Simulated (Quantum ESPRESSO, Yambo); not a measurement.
CdS (Hawleyite), treated twice.

```xyz
2
Lattice="0.0000 2.9165 2.9165 2.9165 0.0000 2.9165 2.9165 2.9165 0.0000" Properties=species:S:1:pos:R:3 pbc="T T T"
Cd    0.0000    0.0000    0.0000
S     1.4582    1.4583    1.4582
```

The cell and positions come from the Crystallography Open Database and are kept as given unless a step says otherwise.

The first (Yambo, G0W0 on PBE, norm-conserving files, 4×4×4 mesh, 194 bands, screening to 217.7 eV, Godby-Needs plasmon pole) moved the gap on the mesh from 1.14 eV to 2.17 eV.

Q: What gap does the second give (Yambo, G0W0 on PBE with spin-orbit coupling, norm-conserving files, 4×4×4 mesh, 154 bands, screening to 129.3 eV, Godby-Needs plasmon pole)?

2.05 eV, that is −0.12 eV from the first. Spin-orbit coupling splits the edge states.

In the G0W0 run levels were corrected at 1 k point alone, so a gap called «on the mesh» is the least over those, and an edge elsewhere would be missed.

The 4×4×4 mesh is coarse for this cell, which bears on the long-range parts of exchange and screening.

Wall times in the study that this comes from, which may hold more runs than are used here (CdS, 2 atoms, cutoff 94 Ry), all on 4 MPI ranks of Arm Neoverse V2, shared host:

| program | run | level | k-mesh | bands | wall time |
| --- | --- | --- | --- | --- | --- |
| Quantum ESPRESSO's pw.x | SCF | PBE | 6×6×6 | – | 7.5 s |
| Quantum ESPRESSO's pw.x | states at fixed density | PBE | 4×4×4 | 194 | 19 s |
| Quantum ESPRESSO's pw.x | SCF | PBE, spin-orbit | 6×6×6 | – | 30 s |
| Quantum ESPRESSO's pw.x | states at fixed density | PBE, spin-orbit | 4×4×4 | 388 | 1.9 min |

Each time is that of one step. Some steps read the files of earlier runs, which need not all be listed here.

[Paths, hosts, dates, memory and timing lines, banners, echoed tables and standing remarks are left out of the program output.]

[Logs are printed without paths, hosts, clocks, repeated set-up lines and the standing remarks that a program may print on its own settings, such as how far it seeks lower states.]

[Runs of the session that timed out or met a known fault of the program may be left out.]

[Hosts, paths, dates, database ids (printed as entryN), source tags and the programs' standing remarks are cut or masked in the printed files.]

[This study's Quantum ESPRESSO runs used version 7.5.]
